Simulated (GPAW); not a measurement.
# CdCl2 (R-3m): the Cl K absorption edge

What does one-electron theory with a core hole give for the Cl K edge of CdCl2 (R-3m)?

Program: GPAW 26.7.0. Level of theory: X-ray absorption from dipole matrix elements to empty bands, plane-wave PAW LDA. Results are calculated unless marked as measured.

The database entry behind the starting cell has ideal inner coordinates that were not refined, so it need not match the best structure at ambient conditions.

**1. Set-up**

The structure is trigonal, space group R-3m (No. 166). The conventional cell has a = 3.850 Å, b = 3.850 Å, c = 17.460 Å, α = 90.00°, β = 90.00°, γ = 120.00°. Nearest to Cd lie 6 Cl at 2.66 Å. Cl has 3 Cd at 2.66 Å nearest. Farther neighbours and most contacts between anions are not listed.

As a file:

```cif
data_structure
_symmetry_space_group_name_H-M 'P 1'
_symmetry_Int_Tables_number 1
_cell_length_a 6.2300
_cell_length_b 6.2300
_cell_length_c 6.2300
_cell_angle_alpha 35.996
_cell_angle_beta 35.996
_cell_angle_gamma 35.996
_cell_volume 74.71
loop_
_atom_site_label
_atom_site_type_symbol
_atom_site_fract_x
_atom_site_fract_y
_atom_site_fract_z
_atom_site_occupancy
Cd1 Cd 0.00000 0.00000 0.00000 1
Cl2 Cl 0.75000 0.75000 0.75000 1
Cl3 Cl 0.25000 0.25000 0.25000 1
```

**2. The field without a hole**

A plain self-consistent run shows whether there is a gap, which decides the set-up of the core-hole run.

scf.py reads:

```python
import numpy as np
from ase import Atoms
from ase.parallel import parprint, paropen
from gpaw import GPAW, PW, FermiDirac, Mixer, MixerDif, setup_paths
from gpaw.test import gen
setup_paths.insert(0, '.')
gen('Cl', name='nch1s', xcname='LDA', corehole=(1, 0, 0), write_xml=True)
from gpaw.mpi import world
world.barrier()

atoms = Atoms('CdCl2',
    cell=[[1.925, 1.11139927, 5.82],
     [-1.925, 1.11139927, 5.82],
     [0, -2.22279854, 5.82]],
    scaled_positions=[[0, 0, 0],
     [0.75, 0.75, 0.75],
     [0.25, 0.25, 0.25]],
    pbc=True)
atoms.calc = calc = GPAW(legacy_gpaw=True, mode=PW(430, force_complex_dtype=True), xc='LDA', setups={1: 'nch1s'},
    kpts={'size': (8, 8, 8), 'gamma': True}, occupations=FermiDirac(0.05),
    charge=0, mixer=Mixer(0.1, 5, 50), maxiter=150,
    convergence={'density': 0.0001, 'eigenstates': 1e-6}, txt='scf.txt')
energy = atoms.get_potential_energy() + calc.get_reference_energy()
ef = calc.get_fermi_level()
out = dict(energy=energy, fermi=ef, forces=atoms.get_forces().tolist())
parprint(f'all-electron energy {energy:.4f} eV, Fermi level {ef:.4f} eV')
ev = np.array([[calc.get_eigenvalues(k, s) for k in range(len(calc.get_ibz_k_points()))] for s in range(calc.get_number_of_spins())])
out['homo'], out['lumo'], out['counts'] = ev[ev < ef].max(), ev[ev > ef].min(), sorted(set((ev < ef).sum((0, 2)).tolist()))
out['filled'] = (ev[:, 0] < ef).sum(1).tolist()
import json
with paropen('out.json', 'w') as f:
    json.dump(out, f)
```

Command:

```sh
$ OMP_NUM_THREADS=1 mpirun -n 4 gpaw python scf.py
```

Numbers of over 12 decimals in the logs are rounded to 6 here.

What it wrote:

```text
Input parameters:
  convergence: {density: 0.0001,
                eigenstates: 1e-06}
  kpts: {gamma: True,
         size: (8, 8, 8)}
  maxiter: 150
  mixer: {backend: pulay,
          beta: 0.1,
          method: separate,
          nmaxold: 5,
          weight: 50}
  mode: {ecut: 430.0,
         force_complex_dtype: True,
         name: pw}
  occupations: {fixmagmom: False,
                name: fermi-dirac,
                width: 0.05}
  setups: {1: nch1s}

Initialize ...

[... PAW data sets ...]

Reference energy: -177074.225922  # eV

Spin-paired calculation

[... convergence settings ...]
Symmetries present (total): 2
  [... symmetry matrices ...]

512 k-points: 8 x 8 x 8 Monkhorst-Pack grid + [1/16,1/16,1/16]
150 k-points in the irreducible part of the Brillouin zone
       k-points in crystal coordinates                weights
   0:     0.00000000    0.00000000    0.00000000          1/512
   1:     0.00000000    0.00000000    0.12500000          2/512
   2:     0.00000000    0.00000000    0.25000000          2/512
   3:     0.00000000    0.00000000    0.37500000          2/512
   4:     0.00000000    0.00000000    0.50000000          1/512
   5:     0.12500000   -0.12500000    0.00000000          2/512
   6:     0.12500000   -0.12500000    0.12500000          4/512
   7:     0.12500000   -0.12500000    0.25000000          4/512
   8:     0.12500000   -0.12500000    0.37500000          4/512
   9:     0.12500000   -0.12500000    0.50000000          2/512
          ...
 149:     0.50000000    0.50000000    0.50000000          1/512

Wave functions: Plane wave expansion
  Cutoff energy: 430.000 eV
  Number of coefficients (min, max): 1490, 1540
  Pulay-stress correction: 0.000000 eV/Ang^3 (de/decut=0.000000)
  Using FFTW library
  Wavefunction extrapolation:
    Improved wavefunction reuse through dual PAW basis

Occupation numbers: Fermi-Dirac:
  width: 0.0500  # eV

Eigensolver
   Davidson(niter=2)

Densities:
  Coarse grid: 30*30*30 grid
  Fine grid: 60*60*60 grid
  Total Charge: 0.000000

Density mixing:
  Method: separate
  Backend: pulay
  Linear mixing parameter: 0.1
  old densities: 5
  Width of damping distribution: 1.1
  Damping of long wavelength oscillations: 50

[... Hamiltonian set-up ...]
Number of atoms: 3
Number of atomic orbitals: 17
Number of bands in calculation: 17
Number of valence electrons: 26
Bands to converge: occupied

... initialized

Initializing position-dependent things.

Density initialized from atomic densities
Creating initial wave functions:
  17 bands from LCAO basis set

       Cl

       Cl

       Cd

Atomic positions and initial magnetic moments

Positions:
   0 Cd     0.000000    0.000000    0.000000    ( 0.0000,  0.0000,  0.0000)
   1 Cl     0.000000    0.000000   13.095000    ( 0.0000,  0.0000,  0.0000)
   2 Cl     0.000000    0.000000    4.365000    ( 0.0000,  0.0000,  0.0000)

Unit cell:
           periodic     x           y           z      points  spacing
  1. axis:    yes    1.925000    1.111399    5.820000    30     0.1092
  2. axis:    yes   -1.925000    1.111399    5.820000    30     0.1092
  3. axis:    yes    0.000000   -2.222799    5.820000    30     0.1092

  Lengths:   6.230027   6.230027   6.230027
  Angles:   35.996439  35.996439  35.996439

Effective grid spacing dv^(1/3) = 0.1404

iter:   1    -9.861386
iter:   2    -9.625247   -1.58  -1.22
iter:   3    -9.315380   -1.35  -1.31
iter:   4    -9.298956   -2.78  -1.62
iter:   5    -9.288782   -2.36  -1.75
iter:   6    -9.286018c  -4.09  -2.29
iter:   7    -9.297072c  -3.24  -2.32
iter:   8    -9.280052   -2.64  -2.10
iter:   9    -9.280185   -4.09  -3.01
iter:  10    -9.280133c  -4.54  -3.20
iter:  11    -9.280131c  -5.85  -3.71
iter:  12    -9.280130c  -7.13c -3.77
iter:  13    -9.280130c  -6.57c -3.81
iter:  14    -9.280130c  -7.86c -4.30c

Converged after 14 iterations.

Dipole moment: (-0.000000, 0.000000, -0.000000) |e|*Ang

Energy contributions relative to reference atoms: (reference = -177074.225922)

Kinetic:        +16.573278
Potential:      -15.271034
External:        +0.000000
XC:             -10.643356
Entropy (-ST):   -0.000000
Local:           +0.060980
SIC:             +0.000000
--------------------------
Free energy:     -9.280130
Extrapolated:    -9.280130

Showing only first 2 kpts
 Kpt  Band  Eigenvalues  Occupancy
  0    11      0.93831    2.00000
  0    12      0.93936    2.00000
  0    13      4.23470    0.00000
  0    14      6.96312    0.00000

  1    11      0.89926    2.00000
  1    12      0.99331    2.00000
  1    13      4.78624    0.00000
  1    14      7.47662    0.00000

Fermi level: 2.52820

Gap: 3.071 eV
Transition (v -> c):
  (s=0, k=145, n=12, [0.50, 0.50, 0.00]) -> (s=0, k=0, n=13, [0.00, 0.00, 0.00])
Direct/indirect transitions are different
Direct gap: 3.295 eV
Transition at: (s=0, k=0, n=12, [0.00, 0.00, 0.00])

Forces in eV/Ang:
  0 Cd    0.00000   -0.00000    0.00000
  1 Cl    0.00000   -0.00000   -0.48851
  2 Cl    0.00000    0.00000    0.48851
Scalar-relativistic atomic LDA calculation for Cl (Chlorine, Z=17)
Core hole in 1s state (1s occupation: 2.0)
450 radial gridpoints.
|------------------------------------------------|
|------------------------------------------------|
[... the atom generator's iteration count ...]

Energy contributions:
-------------------------
Kinetic:     +461.711596
XC:           -26.712365
Potential:   -895.068763
-------------------------
Total:       -460.069532

state      eigenvalue         ekin         rmax
-----------------------------------------------
1s^2.0 :  -100.742161   137.761138        0.060
2s^2.0 :    -9.249220    21.499282        0.363
2p^6.0 :    -7.042117    20.643037        0.301
3s^2.0 :    -0.760282     3.449200        1.278
3p^5.0 :    -0.319739     2.486826        1.424
-----------------------------------------------
(units: Bohr and Hartree)

Generating PAW setup
Kinetic energy of the core from tauc = 443.785911
Cutoffs:
rc(s)=1.500
rc(p)=1.500
rc(d)=1.500
rc(vbar)=1.350
rc(comp)=1.500
rc(nct)=1.500

Kinetic energy of the core states: 442.379064
Charge: 0.0
Core electrons: 10.0
Valence electrons: 7.0
Pseudo-core charge: 0.174518
Shape function alpha=4.444
Pseudo-electron charge 7.502891
state    eigenvalue         norm
--------------------------------
3s(2) :    -0.760282     1.143215
*s    :     0.239718
3p(5) :    -0.319739     1.008389
*p    :     0.680261
*d    :     0.000000
--------------------------------

Diagonalizing with gridspacing h=0.050

state   all-electron     PAW
-------------------------------
3s:      -0.760282    -0.760987
3p:      -0.319739    -0.320416
*d:                    0.046341
*f:                    0.076040
-------------------------------
all-electron energy -177083.5061 eV, Fermi level 2.5282 eV
```

Wall time 25 s (4 MPI ranks of Intel Xeon Platinum 8488C (Sapphire Rapids), shared host); peak memory 0.22 GiB.

The mesh shows a gap of 3.07 eV, so the hole is first treated in a charged cell, without the excited electron.

**3. Spectrum without a core hole, Cl atom 2**

Without a hole the spectrum is the empty density of states of the right symmetry on the absorber, weighted by matrix elements. It needs only the small cell and serves as the baseline. The data set with a hole of occupation 0 only carries the core orbital.

The absorber has 3 Cd at 2.66 Å (pyramidal, site symmetry 3m).

xas.py reads:

```python
import numpy as np
from ase import Atoms
from ase.parallel import parprint, paropen
from gpaw import GPAW, PW, FermiDirac, Mixer, MixerDif, setup_paths
from gpaw.test import gen
setup_paths.insert(0, '.')
gen('Cl', name='nch1s', xcname='LDA', corehole=(1, 0, 0), write_xml=True)
from gpaw.mpi import world
world.barrier()

atoms = Atoms('CdCl2',
    cell=[[1.925, 1.11139927, 5.82],
     [-1.925, 1.11139927, 5.82],
     [0, -2.22279854, 5.82]],
    scaled_positions=[[0, 0, 0],
     [0.75, 0.75, 0.75],
     [0.25, 0.25, 0.25]],
    pbc=True)
atoms.calc = calc = GPAW(legacy_gpaw=True, mode=PW(430, force_complex_dtype=True), xc='LDA', setups={1: 'nch1s'},
    kpts={'size': (8, 8, 8), 'gamma': True}, occupations=FermiDirac(0.02),
    charge=0, mixer=Mixer(0.1, 5, 50), maxiter=150,
    convergence={'density': 0.0001, 'eigenstates': 1e-6}, txt='scf.txt')
energy = atoms.get_potential_energy() + calc.get_reference_energy()
ef = calc.get_fermi_level()
out = dict(energy=energy, fermi=ef, forces=atoms.get_forces().tolist())
parprint(f'all-electron energy {energy:.4f} eV, Fermi level {ef:.4f} eV')
ev = np.array([[calc.get_eigenvalues(k, s) for k in range(len(calc.get_ibz_k_points()))] for s in range(calc.get_number_of_spins())])
out['homo'], out['lumo'], out['counts'] = ev[ev < ef].max(), ev[ev > ef].min(), sorted(set((ev < ef).sum((0, 2)).tolist()))
out['filled'] = (ev[:, 0] < ef).sum(1).tolist()

from ase.units import Ha
from gpaw.xas import dipole_matrix_elements
nb = int(calc.get_number_of_electrons() / 2) + 48
top, nb = nb, nb + 8 + nb // 12
nscf = calc.fixed_density(kpts={'size': (6, 6, 6), 'gamma': True}, nbands=nb,
    convergence={'bands': top, 'eigenstates': 5e-3}, maxiter=60, txt='nscf.txt')
cell = atoms.cell.array
ops = [cell.T @ U.T @ np.linalg.inv(cell.T) for U in nscf.wfs.kd.symmetry.op_scc]
filled = [13]  # bands filled in the ground state, by spin
E = np.arange(-25, 34, 0.1)
fwhm = np.interp(E, [4, 25], [0.9, 3.5])
Y, X, zero, highest = 0, 0, 1e9, 1e9
for spin in range(nscf.get_number_of_spins()):
    wfs = nscf.wfs
    mine = wfs.bd.get_slice()  # this rank's bands
    A = dipole_matrix_elements(wfs.setups[1])
    eps = np.zeros((wfs.kd.nibzkpts, nb))
    d = np.zeros((3, A.shape[1], wfs.kd.nibzkpts, nb), complex)
    for kpt in wfs.kpt_u:
        if kpt.s == spin and 1 in kpt.P_ani:
            eps[kpt.k, mine] = kpt.eps_n * Ha
            d[:, :, kpt.k, mine] = (kpt.weight * wfs.nspins / 2) ** 0.5 * np.inner(A, kpt.P_ani[1])
    world.sum(eps)
    world.sum(d)
    T = np.einsum('amkn,bmkn->abkn', d, d.conj()).real
    T = sum(np.einsum('ai,ijkn,bj->abkn', R, T, R) for R in ops) / len(ops)
    empty = np.ones_like(eps, bool) & (np.arange(nb) >= filled[spin])
    zero, highest = min(zero, eps[empty].min()), min(highest, eps[:, top - 1].min())
    lines = [(eps, T, empty)] if spin == 0 else lines + [(eps, T, empty)]
for eps, T, empty in lines:
    f = np.einsum('aakn->akn', T).reshape(3, -1)
    x = eps.ravel() - zero
    w = np.interp(x, E, fwhm) / 2.35482
    g = np.exp(-0.5 * ((E[:, None] - x) / w) ** 2) / (w * (2 * np.pi) ** 0.5)
    Y = Y + (f * empty.ravel()) @ g.T
    X = X + (f * ~empty.ravel()) @ g.T
out.update(E=E.round(2).tolist(), xas=Y.tolist(), xes=X.tolist(), zero=zero, valid=highest - zero, nk=len(eps), nb=nb)
for i in range(0, len(E), 10):
    parprint(f'{E[i]:7.2f}', *(f'{v:10.3e}' for v in Y[:, i]))
import json
with paropen('out.json', 'w') as f:
    json.dump(out, f)
```

Command:

```sh
$ OMP_NUM_THREADS=1 mpirun -n 4 gpaw python xas.py
```

What it wrote:

```text
Input parameters:
  convergence: {density: 0.0001,
                eigenstates: 1e-06}
  kpts: {gamma: True,
         size: (8, 8, 8)}
  maxiter: 150
  mixer: {backend: pulay,
          beta: 0.1,
          method: separate,
          nmaxold: 5,
          weight: 50}
  mode: {ecut: 430.0,
         force_complex_dtype: True,
         name: pw}
  occupations: {fixmagmom: False,
                name: fermi-dirac,
[...]
*p    :     0.680261
*d    :     0.000000
--------------------------------

Diagonalizing with gridspacing h=0.050

state   all-electron     PAW
-------------------------------
3s:      -0.760282    -0.760987
3p:      -0.319739    -0.320416
*d:                    0.046341
*f:                    0.076040
-------------------------------
all-electron energy -177083.5061 eV, Fermi level 2.5282 eV
[...]
32.00  2.230e-06  2.230e-06  2.625e-06
  33.00  2.180e-06  2.180e-06  2.489e-06
[key lines of the parts left out:]
Converged after 14 iterations.
Dipole moment: (0.000000, 0.000000, -0.000000) |e|*Ang
Free energy:     -9.280130
Fermi level: 2.52820
```

Wall time 44 s (4 MPI ranks); peak memory 0.32 GiB.

The Cl K spectrum, Cl atom 2, no core hole (energy from the lowest empty level; intensity scaled to a mean of 1 over the first 20 eV; polarised curves are means over the symmetry-equivalent atoms):

| E (eV) | isotropic | ε ⊥ c | ε ∥ c |
| --- | --- | --- | --- |
| -2.0 | 0.00 | 0.00 | 0.00 |
| -1.4 | 0.00 | 0.00 | 0.00 |
| -0.8 | 0.00 | 0.00 | 0.00 |
| -0.2 | 0.02 | 0.00 | 0.05 |
| 0.4 | 0.18 | 0.13 | 0.29 |
| 1.0 | 1.30 | 1.27 | 1.35 |
| 1.6 | 2.70 | 3.11 | 1.88 |
| 2.2 | 0.91 | 1.14 | 0.44 |
| 2.8 | 0.09 | 0.08 | 0.11 |
| 3.4 | 0.33 | 0.25 | 0.47 |
| 4.0 | 0.76 | 0.63 | 1.01 |
| 4.6 | 0.98 | 0.94 | 1.07 |
| 5.2 | 1.31 | 1.52 | 0.89 |
| 5.8 | 1.88 | 2.34 | 0.96 |
| 6.4 | 2.16 | 2.56 | 1.37 |
| 7.0 | 2.04 | 2.04 | 2.05 |
| 7.6 | 1.62 | 1.31 | 2.24 |
| 8.2 | 1.08 | 0.81 | 1.63 |
| 8.8 | 0.77 | 0.64 | 1.05 |
| 9.4 | 0.62 | 0.54 | 0.78 |
| 10.0 | 0.55 | 0.48 | 0.67 |
| 10.6 | 0.56 | 0.50 | 0.69 |
| 11.2 | 0.60 | 0.53 | 0.74 |
| 11.8 | 0.61 | 0.56 | 0.72 |
| 12.4 | 0.60 | 0.58 | 0.64 |
| 13.0 | 0.58 | 0.59 | 0.57 |
| 13.6 | 0.59 | 0.60 | 0.56 |
| 14.2 | 0.64 | 0.67 | 0.58 |
| 14.8 | 0.77 | 0.83 | 0.65 |
| 15.4 | 0.93 | 1.02 | 0.76 |
| 16.0 | 1.08 | 1.18 | 0.89 |
| 16.6 | 1.19 | 1.26 | 1.04 |
| 17.2 | 1.24 | 1.27 | 1.18 |
| 17.8 | 1.22 | 1.20 | 1.27 |
| 18.4 | 1.15 | 1.09 | 1.25 |
| 19.0 | 1.05 | 0.99 | 1.17 |
| 19.6 | 0.97 | 0.93 | 1.06 |
| 20.2 | 0.95 | 0.93 | 0.98 |
| 20.8 | 0.95 | 0.95 | 0.95 |
| 21.4 | 0.96 | 0.97 | 0.95 |
| 22.0 | 0.96 | 0.95 | 0.98 |
| 22.6 | 0.94 | 0.90 | 1.00 |
| 23.2 | 0.90 | 0.85 | 0.99 |
| 23.8 | 0.87 | 0.83 | 0.95 |
| 24.4 | 0.86 | 0.84 | 0.91 |
| 25.0 | 0.89 | 0.89 | 0.88 |
| 25.6 | 0.94 | 0.97 | 0.87 |
| 26.2 | 1.00 | 1.06 | 0.89 |
| 26.8 | 1.07 | 1.14 | 0.92 |
| 27.4 | 1.12 | 1.21 | 0.95 |
| 28.0 | 1.16 | 1.25 | 0.97 |
| 28.6 | 1.19 | 1.28 | 1.00 |
| 29.2 | 1.20 | 1.27 | 1.05 |
| 29.8 | 1.19 | 1.24 | 1.11 |
| 30.4 | 1.18 | 1.18 | 1.17 |
| 31.0 | 1.16 | 1.12 | 1.22 |
| 31.6 | 1.13 | 1.07 | 1.24 |

Main maxima below 24 eV (height): 1.6 eV (2.70), 6.5 eV (2.17) and 17.4 eV (1.24). A K edge sees empty p states on the absorber.

The same matrix elements for filled bands give the Cl K emission of Cl atom 2 (ground-state approximation; energy from the lowest empty level, largest value 1):

| E (eV) | emission |
| --- | --- |
| -24.00 | 0.00 |
| -23.25 | 0.00 |
| -22.50 | 0.00 |
| -21.75 | 0.00 |
| -21.00 | 0.00 |
| -20.25 | 0.00 |
| -19.50 | 0.00 |
| -18.75 | 0.00 |
| -18.00 | 0.00 |
| -17.25 | 0.00 |
| -16.50 | 0.00 |
| -15.75 | 0.00 |
| -15.00 | 0.00 |
| -14.25 | 0.00 |
| -13.50 | 0.00 |
| -12.75 | 0.00 |
| -12.00 | 0.00 |
| -11.25 | 0.00 |
| -10.50 | 0.00 |
| -9.75 | 0.04 |
| -9.00 | 0.04 |
| -8.25 | 0.00 |
| -7.50 | 0.01 |
| -6.75 | 0.15 |
| -6.00 | 0.31 |
| -5.25 | 0.45 |
| -4.50 | 0.74 |
| -3.75 | 0.96 |
| -3.00 | 0.58 |
| -2.25 | 0.03 |
| -1.50 | 0.00 |
| -0.75 | 0.00 |
| 0.00 | 0.00 |
| 0.75 | 0.00 |
| 1.50 | 0.00 |
| 2.25 | 0.00 |
| 3.00 | 0.00 |

Emission maxima: -9.4 eV (0.06) and -3.6 eV (1.00).

**4. Supercell without a hole, the energy reference**

The photon energy needs a difference of total energies, so the cell and mesh of the coming hole run are first run without a hole.

scf.py: that of step 2 with these lines changed.

```diff
@@ -10,12 +10,18 @@
 
-atoms = Atoms('CdCl2',
-    cell=[[1.925, 1.11139927, 5.82],
-     [-1.925, 1.11139927, 5.82],
-     [0, -2.22279854, 5.82]],
+atoms = Atoms('Cd3Cl6',
+    cell=[[0, 2.22279854, -5.82],
+     [5.775, 3.3341978, 0],
+     [5.775, -3.3341978, 0]],
     scaled_positions=[[0, 0, 0],
-     [0.75, 0.75, 0.75],
-     [0.25, 0.25, 0.25]],
+     [0, 0.33333333, 0.33333333],
+     [0, 0.66666667, 0.66666667],
+     [0.75, 0.75, 0.25],
+     [0.75, 0.08333333, 0.58333333],
+     [0.75, 0.41666667, 0.91666667],
+     [0.25, 0.25, 0.75],
+     [0.25, 0.58333333, 0.08333333],
+     [0.25, 0.91666667, 0.41666667]],
     pbc=True)
-atoms.calc = calc = GPAW(legacy_gpaw=True, mode=PW(430, force_complex_dtype=True), xc='LDA', setups={1: 'nch1s'},
-    kpts={'size': (8, 8, 8), 'gamma': True}, occupations=FermiDirac(0.05),
+atoms.calc = calc = GPAW(legacy_gpaw=True, mode=PW(430, force_complex_dtype=True), xc='LDA', setups={3: 'nch1s'},
+    kpts={'size': (3, 3, 3), 'gamma': True}, occupations=FermiDirac(0.02),
     charge=0, mixer=Mixer(0.1, 5, 50), maxiter=150,
```

Command:

```sh
$ OMP_NUM_THREADS=1 mpirun -n 4 gpaw python scf.py
```

What it wrote:

```text
Input parameters:
  convergence: {density: 0.0001,
                eigenstates: 1e-06}
  kpts: {gamma: True,
         size: (3, 3, 3)}
  maxiter: 150
  mixer: {backend: pulay,
          beta: 0.1,
          method: separate,
          nmaxold: 5,
          weight: 50}
  mode: {ecut: 430.0,
         force_complex_dtype: True,
         name: pw}
  occupations: {fixmagmom: False,
                name: fermi-dirac,
[...]
3s(2) :    -0.760282     1.143215
*s    :     0.239718
3p(5) :    -0.319739     1.008389
*p    :     0.680261
*d    :     0.000000
--------------------------------

Diagonalizing with gridspacing h=0.050

state   all-electron     PAW
-------------------------------
3s:      -0.760282    -0.760987
3p:      -0.319739    -0.320416
*d:                    0.046341
*f:                    0.076040
-------------------------------
all-electron energy -531250.5176 eV, Fermi level 2.5144 eV
[key lines of the parts left out:]
Converged after 14 iterations.
Dipole moment: (-0.000000, -0.000000, 0.000000) |e|*Ang
Free energy:    -27.839805
Fermi level: 2.51443
```

Elapsed: 12 s, on 4 MPI ranks; peak memory 0.21 GiB.

Reference energy: -531250.518 eV with the cores included.

(Part 1 of 3 ends here.)

[Banner, clock and machine lines of the logs are left out without a mark of their own.]

[Logs are printed without paths, hosts, clocks, repeated set-up lines and the standing remarks that a program may print on its own settings, such as how far it seeks lower states.]

[Hosts, paths, dates, database ids (printed as entryN), source tags and the programs' standing remarks are cut or masked in the printed files.]

[Lists of maxima count a maximum above −3 eV only where it reaches 4 % of the highest in the window and stands out from its surroundings by 2 % of it (1.5 % where it reaches 55 %); shoulders and weaker maxima are passed over, and of the rest the first, up to two pre-edge ones and the few strongest are named.]
